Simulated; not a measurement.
**Optical response of a layer of MoS2**

Wanted: the polarisability per area and the absorbance of a MoS2 sheet.

Program: an electronic-structure code. Level of theory: DFT, PBE, plane-wave PAW, default files, scalar-relativistic, independent-particle optical response without local fields. Results are calculated unless marked as measured.

Most raw output is cut from this account.

## Step 1: Starting point

The cell holds 3 atoms: 1 Mo and 2 S. Its edges and angles: a = 3.171 Å, b = 3.171 Å, c = 29.915 Å, α = 90.0°, β = 90.0°, γ = 60.0°. It derives from MoS2. One layer cut from layered MoS2. Vacuum lies along c. The height across the vacuum is the one that the program set for its solve, not the one typed.

## Step 2: Relaxation

Spectra hang on bond lengths, so the cell is first brought to its minimum.

This step: DFT, PBE, plane-wave PAW, default files, scalar-relativistic, relaxation.

File input.yaml:

```yaml
crystal:
  lattice:
    - [3.171, 0.0, 0.0]
    - [1.5855, 2.74616656, 0.0]
    - [0.0, 0.0, 19.05749833]
  atoms:
    - { symbol: Mo, position: [0.33333333, 0.33333333, 0.5] }
    - { symbol: S, position: [0.0, 0.0, 0.41978227] }
    - { symbol: S, position: [0.66666667, 0.66666667, 0.58021773] }
  periodic: [true, true, false]
kpoints:
  mp_grid: { grid: [10, 10, 1] }
scf:
  occupations: { method: fermi_dirac, width: 0.05 }
hamiltonian:
  xc: pbe
  pseudopotentials: { kind: paw }
output:
  forces: true
  stress: true
relax:
  f_tol: 0.02
  max_steps: 50
  cell: {}
```

The run is started by

```
$ dft run input.yaml --threads 4 --pin off --max-ram 8192MiB --backend cpu --events-out ev --progress --plain --runs-dir out
```

Wall time 9.9 s (4 threads of Intel Xeon Platinum 8175M at 2.50GHz (Skylake/Cascade Lake), shared host); peak memory 0.62 GiB; 25 s of CPU time.

With the open boundary the program solves in a cell lengthened to 29.9 Å along the normal; volumes below are of that cell.

Step by step:

```csv
step,energy less that of the first step (eV),largest force component (eV/Å),volume (Å³)
1,0.0000,1.1008,260.50
2,-0.0710,0.1942,261.68
3,-0.0738,0.0124,262.75
4*,-0.0738,0.0124,262.75
```

Relaxation steps marked * repeat the geometry before them on a plane-wave basis chosen anew for their cell, so energy and pressure can jump there.

The run keeps the 12 symmetry operations that it works with, so distortions that break them were not tested.

```csv
cell as run,before,after,change
a (Å),3.171,3.185,+0.4 %
b (Å),3.171,3.185,+0.4 %
```

The atoms that moved most (Å, along periodic axes as changes of fractional coordinates times the final cell, across vacuum about the mean position):

```csv
atom,dx,dy,dz,length
S3,0.000,0.000,0.061,0.061
S2,0.000,0.000,-0.061,0.061
```

Final coordinates:

```
Mo S
1.0
     3.18466    0.00000    0.00000
     1.59233    2.75799    0.00000
     0.00000    0.00000   29.91500
Mo S
1 2
Direct
  0.33333 0.33333 0.31853
  0.00000 0.00000 0.26537
  0.66667 0.66667 0.37169
```

The relaxation ends with a largest force component of 0.012 eV/Å.

## Step 3: Ground state and bands

The self-consistent density comes first; it also tells whether there is a gap, which decides the occupations and the need for a Drude term.

This step: DFT, PBE, plane-wave PAW, default files, scalar-relativistic, ground state.

The cell differs from the one that the last finished run ended in (c 29.915 → 18.180 Å).

File input.yaml:

```yaml
crystal:
  lattice:
    - [3.1846569968, 0.0, 0.0]
    - [1.5923284984, 2.7579938616, 0.0]
    - [0.0, 0.0, 18.18]
  atoms:
    - { symbol: Mo, position: [0.3333333333, 0.3333333333, 0.5] }
    - { symbol: S, position: [0.0, 0.0, 0.4125276644] }
    - { symbol: S, position: [0.6666666667, 0.6666666667, 0.5874723356] }
kpoints:
  mp_grid: { grid: [10, 10, 1] }
  band_path:
    path:
      - [0.0, 0.0, 0.0]
      - [0.0, -0.5, 0.0]
      - [0.33333333, -0.33333333, 0.0]
      - [0.0, 0.0, 0.0]
    npoints: 20
scf:
  occupations: { method: fermi_dirac, width: 0.05 }
  n_extra_bands: 7
hamiltonian:
  xc: pbe
  pseudopotentials: { kind: paw }
output:
  forces: true
  stress: true
  populations: true
  write_bands: true
```

Elapsed: 2.2 s, on 4 threads; peak memory 0.48 GiB.

This step gave:

```
free energy         : -6761.9935 eV
Fermi energy        : 0.3433 eV
electrons           : 26
symmetry operations : 12
gap on the path     : 0 eV
```

There are states at the Fermi level within the smearing, so the occupations stay smeared and the carriers get a Drude term. The cell is left with forces up to 0.01 eV/Å after its relaxation.

The electronic bands at the labelled points (eV, zero at the Fermi level; # counts the bands kept):

```csv
point,#4,#5,#6,#7,#8,#9,#10,#11
Γ,-2.98,-0.96,-0.92,-0.92,-0.21,-0.21,3.16,3.16
halfway,-3.63,-2.32,-1.93,-1.47,0.54,0.77,2.50,3.09
M,-4.01,-2.83,-2.11,-1.58,1.06,1.76,3.33,4.21
halfway,-4.12,-3.62,-2.96,-0.67,0.97,1.47,2.60,4.01
K,-3.88,-3.88,-3.73,0.46,0.46,0.81,3.17,3.17
halfway,-3.54,-3.27,-2.11,-0.76,0.04,1.16,2.27,3.24
Γ,-2.98,-0.96,-0.92,-0.92,-0.21,-0.21,3.16,3.16
```

## Step 4: Spectrum

With the density converged, the vertical transitions are summed over the zone.

This step: DFT, PBE, plane-wave PAW, default files, scalar-relativistic, independent-particle optical response without local fields.

input.yaml, the sections that differ from step 3:

```yaml
kpoints:
  mp_grid: { grid: [13, 13, 1] }
scf:
  occupations: { method: fermi_dirac, width: 0.1 }
output:
  optics:
    e_range: [0, 12]
    de: 0.05
    sigma: 0.1
    drude_damping: 0.03
    nscf_kmesh: { grid: [24, 24, 1] }
    bands: { spectra_wanted_up_to: 12 }
# crystal, hamiltonian: as in step 3
```

The job ended after 31 s (4 threads; peak memory 1.3 GiB; 2 min of CPU time).

Numbers from this step:

| Property | Result |
| --- | --- |
| strongest absorbance peak | 4.496 eV |
| peak absorbance | 21.21 % |
| bands summed | 48 |
| spectra valid up to | 18.26 eV |
| program's estimate of the k-sum error in Im epsilon | 0.08 % |
| electrons in the f-sum | 19.72 |

The absorbance of the free sheet, E ∥ x or y has structure finer than the step of the table below, so its rows give means over 0.5 eV, whole bins alone (the curve runs from 0.3 to 12 eV). Peaks (eV: height): 1.25: 15.0, 4.50: 21.2, 5.55: 18.7, 7.55: 13.4, 9.40: 15.1, 10.80: 16.4, 11.20: 16.4.

Table of absorbance of the free sheet, E ∥ x or y by photon energy; means over each step:

```csv
photon energy (eV),"absorbance of the free sheet, E ∥ x or y (%)"
1.0,9.57
1.5,9.15
2.0,6.33
2.5,6.28
3.0,5.73
3.5,6.65
4.0,8.68
4.5,17.9
5.0,13.7
5.5,16.6
6.0,12.4
6.5,7.46
7.0,7.39
7.5,10.2
8.0,7.77
8.5,5.87
9.0,10.0
9.5,12.6
10.0,11.6
10.5,13.7
11.0,15.5
11.5,13.8
```

The Im polarisability per area, E ∥ x or y has structure finer than the step of the table below, so its rows give means over 0.25 eV, whole bins alone (the curve runs from 0.3 to 12 eV). Peaks (eV: height): 1.250: 22.4, 4.500: 9.58.

Table of Im polarisability per area, E ∥ x or y by photon energy; means over each step:

photon energy (eV), Im polarisability per area, E ∥ x or y (Å) and a bar:
```
     0.50       16.1 ########################
     0.75       12.6 ##################
     1.00       15.8 #######################
     1.25       19.9 ##############################
     1.50        9.8 ##############
     1.75        5.8 #######
     2.00        5.3 #######
     2.25        5.0 ######
     2.50        4.2 #####
     2.75        3.4 ####
     3.00        3.2 ###
     3.25        3.3 ####
     3.50        3.2 ###
     3.75        3.6 ####
     4.00        3.6 ####
     4.25        4.8 ######
     4.50        8.9 ############
     4.75        6.4 #########
     5.00        4.8 ######
     5.25        5.1 ######
     5.50        6.0 ########
     5.75        5.2 #######
     6.00        3.6 ####
     6.25        2.9 ###
     6.50        1.8 #
     6.75        1.7 #
     7.00        2.0 #
     7.25        1.6 #
     7.50        2.8 ###
     7.75        1.9 #
     8.00        1.7 #
     8.25        1.4 
     8.50        1.1 
     8.75        1.4 
     9.00        2.0 #
     9.25        2.5 ##
     9.50        2.5 ##
     9.75        2.0 #
    10.00        2.1 ##
    10.25        2.1 ##
    10.50        2.3 ##
    10.75        2.8 ###
    11.00        2.5 ##
    11.25        2.6 ##
    11.50        2.2 ##
    11.75        1.8 #
```

Re polarisability per area, E ∥ x or y against photon energy:

photon energy (eV), Re polarisability per area, E ∥ x or y (Å) and a bar from the least value:
```
     0.50      -18.1 
     0.75       -0.3 #######################
     1.00        4.2 #############################
     1.25       -2.8 ####################
     1.50       -7.1 ##############
     1.75       -3.4 ###################
     2.00       -0.6 #######################
     2.25       -1.1 ######################
     2.50       -0.2 ########################
     2.75       -0.2 #######################
     3.00        1.2 #########################
     3.25        1.4 ##########################
     3.50        1.7 ##########################
     3.75        3.1 ############################
     4.00        2.0 ##########################
     4.25        4.8 ##############################
     4.50        1.8 ##########################
     4.75       -1.7 ######################
     5.00       -0.2 #######################
     5.25       -0.1 ########################
     5.50       -0.2 #######################
     5.75       -2.7 ####################
     6.00       -2.7 ####################
     6.25       -2.6 ####################
     6.50       -1.8 #####################
     6.75       -1.2 ######################
     7.00       -0.9 #######################
     7.25       -0.4 #######################
     7.50       -0.2 #######################
     7.75       -1.5 ######################
     8.00       -0.4 #######################
     8.25       -1.1 ######################
     8.50       -0.2 ########################
     8.75        0.3 ########################
     9.00        0.7 #########################
     9.25        0.3 ########################
     9.50       -0.9 #######################
     9.75       -0.3 #######################
    10.00       -0.2 #######################
    10.25       -0.2 #######################
    10.50       -0.1 ########################
    10.75       -0.4 #######################
    11.00       -0.8 #######################
    11.25       -1.2 ######################
    11.50       -1.4 ######################
    11.75       -1.3 ######################
    12.00       -1.3 ######################
```

## Step 5: Outcome

* gap on the path: 0 eV
* strongest absorbance peak: 4.50 eV
* peak absorbance: 21.2 %

At this level (PBE, independent particles) the MoS2 sheet is metallic or nearly so and absorbs 6.7 % of green light at normal incidence. In the base run the highest peak of the absorbance, the carriers’ rise at the lowest energies apart, is 21.2 % of normally incident light, at 4.50 eV (E ∥ x, up to 12 eV). The carriers' damping of 0.03 eV is typed, not computed; it shapes the response at the lowest energies. The run has no spin polarisation; magnetic order or correlation, untested here, could change the spectrum. In the base run the cell is 18.2 Å high, and the in-plane polarisability is (ε − 1) times that height over 4π; a run in another cell uses its own height. The Fermi-Dirac width of 0.1 eV acts as an electron temperature of 1200 K in the carriers' term.

[Logs are printed without paths, hosts, clocks, repeated set-up lines and the standing remarks that a program may print on its own settings, such as how far it seeks lower states.]

[Hosts, paths, dates, database ids (printed as entryN), source tags and the programs' standing remarks are cut or masked in the printed files.]
